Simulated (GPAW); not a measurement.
# Cost against accuracy in the optics of AlAs

Aim: to see which settings the spectrum of AlAs depends on, and what each costs.

Method: DFT, PBE, plane-wave PAW (GPAW data sets), scalar-relativistic, RPA, optical limit, in GPAW 26.7.0.

This is a report of a sequence of runs, with most program output left out.

## Step 1: Set-up

Symmetry: F-43m, No. 216, cubic system. Conventional cell: a = 5.661 Å, b = 5.661 Å, c = 5.661 Å, α = 90.00°, β = 90.00°, γ = 90.00°. Nearest to As lie 4 Al at 2.45 Å. Nearest to Al lie 4 As at 2.45 Å. Farther neighbours are not listed.

As a file:

```xyz
2
Lattice="0.0000 2.8304 2.8304 2.8304 0.0000 2.8304 2.8304 2.8304 0.0000" Properties=species:S:1:pos:R:3 pbc="T T T"
As    4.2456    4.2456    4.2456
Al    0.0000    0.0000    0.0000
```

## Step 2: Dielectric function, RPA

Transitions between filled and empty bands, summed over the zone, give the optical response, so mesh, band count and broadening shape it.

The induced potential is part of this response.

df.py

```python
from gpaw.response.df import DielectricFunction

df = DielectricFunction('full.gpw', frequencies={'type': 'nonlinear', 'domega0': 0.03, 'omega2': 8},
                        ecut=50,
                        eta=0.15,
                        nbands=27,
                        txt='df.txt')
for direction in ['x']:
    df.get_dielectric_function(xc='RPA', direction=direction, filename=f'df_{direction}.csv')
```

On the command line:

```sh
$ OMP_NUM_THREADS=1 python df.py
```

It took 3.6 s on 1 thread of Intel Xeon 6975P-C (Granite Rapids), shared host; peak memory 0.22 GiB.

Numbers from this step:

| Quantity | Value |
| --- | --- |
| electronic dielectric constant ε∞, mean over x, y and z (by symmetry where fewer were run) | 8.812 |
| main peak of Im epsilon, first axis | 4.255 eV |

Values under the direct gap are tails of Lorentzian lines. Im ε, E ∥ x against photon energy; read off at these points:

```csv
photon energy (eV),"Im ε, E ∥ x"
0.00,0
0.50,0.0682
1.00,0.155
1.50,0.306
2.00,1.02
2.50,1.66
3.00,7.27
3.50,10.6
4.00,17.3
4.24,22.9
4.50,16.7
5.00,14.1
5.50,11.9
6.00,5.85
6.50,5.31
7.00,4.80
7.50,3.39
8.00,3.04
8.50,2.09
9.00,2.13
9.50,1.54
10.00,1.77
10.50,1.11
11.00,1.03
11.50,0.661
12.00,0.668
12.50,0.474
13.00,0.439
13.50,0.343
```

The Im ε, E ∥ x has its highest peak at 4.24 eV. 

## Step 3: Scissors of 0.4 eV

The gap is opened by hand; the transitions move up and the static response falls.

df.py: that of step 2 with these lines changed.

```diff
@@ -6,2 +6,3 @@
                         nbands=27,
+                        eshift=0.4,
                         txt='df.txt')
```

On the command line:

```sh
$ OMP_NUM_THREADS=1 python df.py
```

Elapsed: 3.4 s, on 1 thread; peak memory 0.22 GiB.

Numbers from this step:

```
electronic dielectric constant ε∞, mean over x, y and z (by symmetry where fewer were run) : 8.189
main peak of Im epsilon, first axis                                                        : 4.655 eV
```

The runs together. Im ε against photon energy; read off at these points:

```
photon energy (eV)  base run  scissors of 0.4 eV
              0.00         0                   0
              0.50    0.0682              0.0502
              1.00     0.155               0.110
              1.50     0.306               0.198
              2.00      1.02               0.375
              2.50      1.66                1.18
              3.00      7.27                2.44
              3.50      10.6                7.93
              4.00      17.3                11.4
              4.24      22.9                14.6
              4.50      16.7                19.5
              4.65      13.0                23.0
              5.00      14.1                13.8
              5.50      11.9                13.3
              6.00      5.85                10.1
              6.50      5.31                5.90
              7.00      4.80                4.71
              7.50      3.39                4.72
              8.00      3.04                3.38
              8.50      2.09                2.67
              9.00      2.13                2.10
              9.50      1.54                2.19
             10.00      1.77                1.50
             10.50      1.11                1.63
             11.00      1.03                1.07
             11.50     0.661                1.05
             12.00     0.668               0.634
             12.50     0.474               0.636
             13.00     0.439               0.450
             13.50     0.343               0.409
```

ε∞ goes from 8.81 to 8.19 and the main peak goes from 4.25 to 4.66 eV, at about the same cost.

## Step 4: Scissors of 0.8 eV

A scissors shift moves all empty bands up rigidly, as a cheap stand-in for the quasiparticle correction.

df.py: that of step 3 with these lines changed.

```diff
@@ -6,3 +6,3 @@
                         nbands=27,
-                        eshift=0.4,
+                        eshift=0.8,
                         txt='df.txt')
```

On the command line:

```sh
$ OMP_NUM_THREADS=1 python df.py
```

Wall time 3.4 s (1 thread); peak memory 0.22 GiB.

This step gave:

* electronic dielectric constant ε∞, mean over x, y and z (by symmetry where fewer were run): 7.663
* main peak of Im epsilon, first axis: 5.053 eV

The runs together. The Im ε by photon energy; read off at these points:

| photon energy (eV) | base run | scissors of 0.8 eV |
| --- | --- | --- |
| 0.00 | 0 | 0 |
| 0.50 | 0.0682 | 0.0383 |
| 1.00 | 0.155 | 0.0823 |
| 1.50 | 0.306 | 0.141 |
| 2.00 | 1.02 | 0.235 |
| 2.50 | 1.66 | 0.456 |
| 3.00 | 7.27 | 1.09 |
| 3.50 | 10.6 | 3.57 |
| 4.00 | 17.3 | 7.51 |
| 4.24 | 22.9 | 9.36 |
| 4.50 | 16.7 | 12.0 |
| 5.00 | 14.1 | 22.5 |
| 5.08 | 13.5 | 23.0 |
| 5.50 | 11.9 | 12.8 |
| 6.00 | 5.85 | 12.2 |
| 6.50 | 5.31 | 8.04 |
| 7.00 | 4.80 | 6.21 |
| 7.50 | 3.39 | 4.54 |
| 8.00 | 3.04 | 4.30 |
| 8.50 | 2.09 | 3.52 |
| 9.00 | 2.13 | 2.42 |
| 9.50 | 1.54 | 2.14 |
| 10.00 | 1.77 | 2.13 |
| 10.50 | 1.11 | 1.51 |
| 11.00 | 1.03 | 1.40 |
| 11.50 | 0.661 | 0.984 |
| 12.00 | 0.668 | 0.994 |
| 12.50 | 0.474 | 0.662 |
| 13.00 | 0.439 | 0.607 |
| 13.50 | 0.343 | 0.464 |

ε∞ goes from 8.81 to 7.66 and the main peak goes from 4.25 to 5.05 eV, at about the same cost.

## Step 5: Scissors of 1.2 eV

df.py: that of step 4 with these lines changed.

```diff
@@ -6,3 +6,3 @@
                         nbands=27,
-                        eshift=0.8,
+                        eshift=1.2,
                         txt='df.txt')
```

On the command line:

```sh
$ OMP_NUM_THREADS=1 python df.py
```

It took 3.7 s on 1 thread; peak memory 0.22 GiB.

Read-outs, printed or worked out from the files:

```
electronic dielectric constant ε∞, mean over x, y and z (by symmetry where fewer were run) : 7.217
main peak of Im epsilon, first axis                                                        : 5.455 eV
```

The runs together. The Im ε by photon energy; read off at these points:

```csv
photon energy (eV),base run,scissors of 1.2 eV
0.00,0,0
0.50,0.0682,0.0300
1.00,0.155,0.0637
1.50,0.306,0.106
2.00,1.02,0.167
2.50,1.66,0.271
3.00,7.27,0.571
3.50,10.6,1.11
4.00,17.3,4.37
4.24,22.9,7.74
4.50,16.7,7.33
5.00,14.1,13.8
5.50,11.9,22.6
6.00,5.85,13.1
6.50,5.31,11.9
7.00,4.80,7.00
7.50,3.39,6.34
8.00,3.04,4.51
8.50,2.09,3.92
9.00,2.13,3.65
9.50,1.54,2.20
10.00,1.77,2.17
10.50,1.11,1.92
11.00,1.03,1.63
11.50,0.661,1.23
12.00,0.668,0.951
12.50,0.474,0.898
13.00,0.439,0.702
13.50,0.343,0.584
```

ε∞ goes from 8.81 to 7.22 and the main peak goes from 4.25 to 5.46 eV, at about the same cost.

## Step 6: Scissors of 1.6 eV

df.py: that of step 5 with these lines changed.

```diff
@@ -6,3 +6,3 @@
                         nbands=27,
-                        eshift=1.2,
+                        eshift=1.6,
                         txt='df.txt')
```

On the command line:

```sh
$ OMP_NUM_THREADS=1 python df.py
```

It took 3.6 s on 1 thread; peak memory 0.22 GiB.

Read-outs, printed or worked out from the files:

| Property | Result |
| --- | --- |
| electronic dielectric constant ε∞, mean over x, y and z (by symmetry where fewer were run) | 6.828 |
| main peak of Im epsilon, first axis | 5.855 eV |

The runs together. Im ε against photon energy; read off at these points:

| photon energy (eV) | base run | scissors of 1.6 eV |
| --- | --- | --- |
| 0.00 | 0 | 0 |
| 0.50 | 0.0682 | 0.0240 |
| 1.00 | 0.155 | 0.0505 |
| 1.50 | 0.306 | 0.0826 |
| 2.00 | 1.02 | 0.126 |
| 2.50 | 1.66 | 0.191 |
| 3.00 | 7.27 | 0.310 |
| 3.50 | 10.6 | 0.764 |
| 4.00 | 17.3 | 1.30 |
| 4.24 | 22.9 | 2.90 |
| 4.50 | 16.7 | 5.51 |
| 5.00 | 14.1 | 8.48 |
| 5.50 | 11.9 | 15.8 |
| 5.87 | 6.47 | 23.1 |
| 6.00 | 5.85 | 20.0 |
| 6.50 | 5.31 | 14.0 |
| 7.00 | 4.80 | 12.3 |
| 7.50 | 3.39 | 6.39 |
| 8.00 | 3.04 | 6.18 |
| 8.50 | 2.09 | 4.73 |
| 9.00 | 2.13 | 3.63 |
| 9.50 | 1.54 | 3.51 |
| 10.00 | 1.77 | 2.10 |
| 10.50 | 1.11 | 2.17 |
| 11.00 | 1.03 | 1.72 |
| 11.50 | 0.661 | 1.79 |
| 12.00 | 0.668 | 1.15 |
| 12.50 | 0.474 | 1.00 |
| 13.00 | 0.439 | 0.783 |
| 13.50 | 0.343 | 0.715 |

ε∞ goes from 8.81 to 6.83 and the main peak goes from 4.25 to 5.86 eV, at about the same cost.

## Step 7: Scissors of 2 eV

df.py: that of step 6 with these lines changed.

```diff
@@ -6,3 +6,3 @@
                         nbands=27,
-                        eshift=1.6,
+                        eshift=2.0,
                         txt='df.txt')
```

On the command line:

```sh
$ OMP_NUM_THREADS=1 python df.py
```

It took 4 s on 1 thread; peak memory 0.22 GiB.

This step gave:

- electronic dielectric constant ε∞, mean over x, y and z (by symmetry where fewer were run): 6.490
- main peak of Im epsilon, first axis: 6.254 eV

The runs together. Im ε against photon energy; read off at these points:

| photon energy (eV) | base run | scissors of 2 eV |
| --- | --- | --- |
| 0.00 | 0 | 0 |
| 0.50 | 0.0682 | 0.0196 |
| 1.00 | 0.155 | 0.0409 |
| 1.50 | 0.306 | 0.0659 |
| 2.00 | 1.02 | 0.0980 |
| 2.50 | 1.66 | 0.143 |
| 3.00 | 7.27 | 0.214 |
| 3.50 | 10.6 | 0.355 |
| 4.00 | 17.3 | 1.06 |
| 4.24 | 22.9 | 1.09 |
| 4.50 | 16.7 | 1.71 |
| 5.00 | 14.1 | 7.28 |
| 5.50 | 11.9 | 10.6 |
| 6.00 | 5.85 | 17.4 |
| 6.23 | 6.21 | 23.1 |
| 6.50 | 5.31 | 16.9 |
| 7.00 | 4.80 | 14.2 |
| 7.50 | 3.39 | 12.1 |
| 8.00 | 3.04 | 5.98 |
| 8.50 | 2.09 | 5.44 |
| 9.00 | 2.13 | 4.89 |
| 9.50 | 1.54 | 3.50 |
| 10.00 | 1.77 | 3.14 |
| 10.50 | 1.11 | 2.16 |
| 11.00 | 1.03 | 2.21 |
| 11.50 | 0.661 | 1.60 |
| 12.00 | 0.668 | 1.84 |
| 12.50 | 0.474 | 1.15 |
| 13.00 | 0.439 | 1.08 |
| 13.50 | 0.343 | 0.691 |

ε∞ goes from 8.81 to 6.49 and the main peak goes from 4.25 to 6.25 eV, at about the same cost.

## Step 8: Cost and result

Times are for 1 thread of Intel Xeon 6975P-C (Granite Rapids), shared host. Results by setting:

```
no.                       run  electronic dielectric constant ε∞, mean over x, y and z (by symmetry where fewer were run)  main peak of Im epsilon, first axis (eV)   time  memory (GiB)
  1  dielectric function, RPA                                                                                       8.812                                     4.255  3.6 s          0.22
  2        scissors of 0.4 eV                                                                                       8.189                                     4.655  3.4 s          0.22
  3        scissors of 0.8 eV                                                                                       7.663                                     5.053  3.4 s          0.22
  4        scissors of 1.2 eV                                                                                       7.217                                     5.455  3.7 s          0.22
  5        scissors of 1.6 eV                                                                                       6.828                                     5.855  3.6 s          0.22
  6          scissors of 2 eV                                                                                       6.490                                     6.254    4 s          0.22
```

## Step 9: Results

| Item | Value |
| --- | --- |
| electronic dielectric constant ε∞, mean over x, y and z (by symmetry where fewer were run) (RPA) | 8.81 |
| main peak of Im epsilon, first axis | 4.25 eV |

What this shows: ε∞ moves most in “scissors of 2 eV” (-26 %), “scissors of 1.6 eV” (-23 %) and “scissors of 1.2 eV” (-18 %). Local fields change the static value along x from 9.86 to 8.81 (-11 %). Across the runs of step 8 the electronic dielectric constant ε∞, mean over x, y and z (by symmetry where fewer were run) runs from 6.49 (scissors of 2 eV) to 8.81 (dielectric function, RPA). Excitons and phonon-assisted transitions are missing; PBE gaps are as a rule too small, which pulls the onset down and ε∞ up. The sum runs over mesh points, so small or evenly spaced maxima can still be ripples of the mesh.

[Machine, clock and banner lines and Python warnings are left out of the logs.]

[Logs are printed without paths, hosts, clocks, repeated set-up lines and the standing remarks that a program may print on its own settings, such as how far it seeks lower states.]

[Hosts, paths, dates, database ids (printed as entryN), source tags and the programs' standing remarks are cut or masked in the printed files.]
